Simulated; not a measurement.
# InP: B_T against temperature, fitted and tested on a withheld row

The database entry behind the starting cell differs from later determinations by our own check (0.1 to 0.3 % short, probably kX units), so it need not match the best structure at ambient conditions.

System: InP, 1 In and 1 P in the cell, space group F-43m. Cell as run: a = 4.177, b = 4.177, c = 4.177 Å, angles 60.0, 60.0, 60.0°, 2 atoms. From the study “Quasi-harmonic thermodynamics of InP (F-43m)”.

Method: DFT r2SCAN, scalar-relativistic, plane waves, PAW. Settings shared by all rows: cutoff 580 eV, 8×8×8 k-mesh, fixed occupations, search for lower states off, menu sort level, 4×4×4 q-mesh, PAW set soft 2. The program's warnings: phonon interpolation lacks quadrupole term and thermal expansion settings.

Quasi-harmonic; a, b, c are the run's own cell vectors.

Computed values, one withheld:

```
temperature (K)  B_T (GPa)
              0      67.46
             50      67.40
            100      67.16
            150      66.81
            200      66.42
            250      66.00
         298.15      65.58
            300      65.57
            350          ?
            400      64.70
            450      64.26
            500      63.81
            550      63.37
            600      62.93
            650      62.49
            700      62.05
            750      61.61
            800      61.17
```

Q: What B_T should the row at temperature = 350 K hold? Fit a suitable law to the other rows.

**Law.** Once most modes are excited, both the growth of the volume and the vibrations' own part of the curvature go almost in proportion to T, so B_T is close to a straight line. Only rows from 300 K up are used. In symbols, B_T = c0 + c1 τ, τ = T/100 K, with B_T in GPa.

**Fit.** Least squares on 10 rows: the means are 5.7 for τ and 63.196 for the value; the sums about the means are Sxx = 23.1 and Sxy = -20.357. So c1 = Sxy/Sxx = -0.88126 and c0 = 63.196 − c1 × 5.7 = 68.2192.

```
temperature (K)    τ  computed     fit  computed − fit
            300    3     65.57  65.575          -0.005
            400    4     64.70  64.694           0.006
            450  4.5     64.26  64.254           0.006
            500    5     63.81  63.813          -0.003
            550  5.5     63.37  63.372          -0.002
            600    6     62.93  62.932          -0.002
            650  6.5     62.49  62.491          -0.001
            700    7     62.05  62.050           0.000
            750  7.5     61.61  61.610           0.000
            800    8     61.17  61.169           0.001
```

The modulus falls by 0.881 GPa for each 100 K, 1.3 % of its value at 300 K.

**Prediction.** At temperature = 350 K, τ = 3.5, so the law predicts 65.135 GPa. The computed value is 65.13 GPa, within one unit of its last digit of the prediction. The row lies between fitted rows, so this is an interpolation. The miss is of the size of the rounding of the printed values.

Measured cost: 41 min on 8 threads of Arm Neoverse V1, shared host (DFPT phonons and thermal expansion, r2SCAN, InP, 2 atoms, k-mesh 8×8×8, cutoff 580 eV, q-mesh 4×4×4).

[Logs are printed without paths, hosts, clocks, repeated set-up lines and the standing remarks that a program may print on its own settings, such as how far it seeks lower states.]

[Hosts, paths, dates, database ids (printed as entryN), source tags and the programs' standing remarks are cut or masked in the printed files.]

[A step with changed settings may run another functional than the one named; its input shows which.]

[Pressures of single members of a volume series are the stress at the run's cutoff; with an incomplete basis they can lie off −dE/dV of the same runs, and they are not shown converged.]
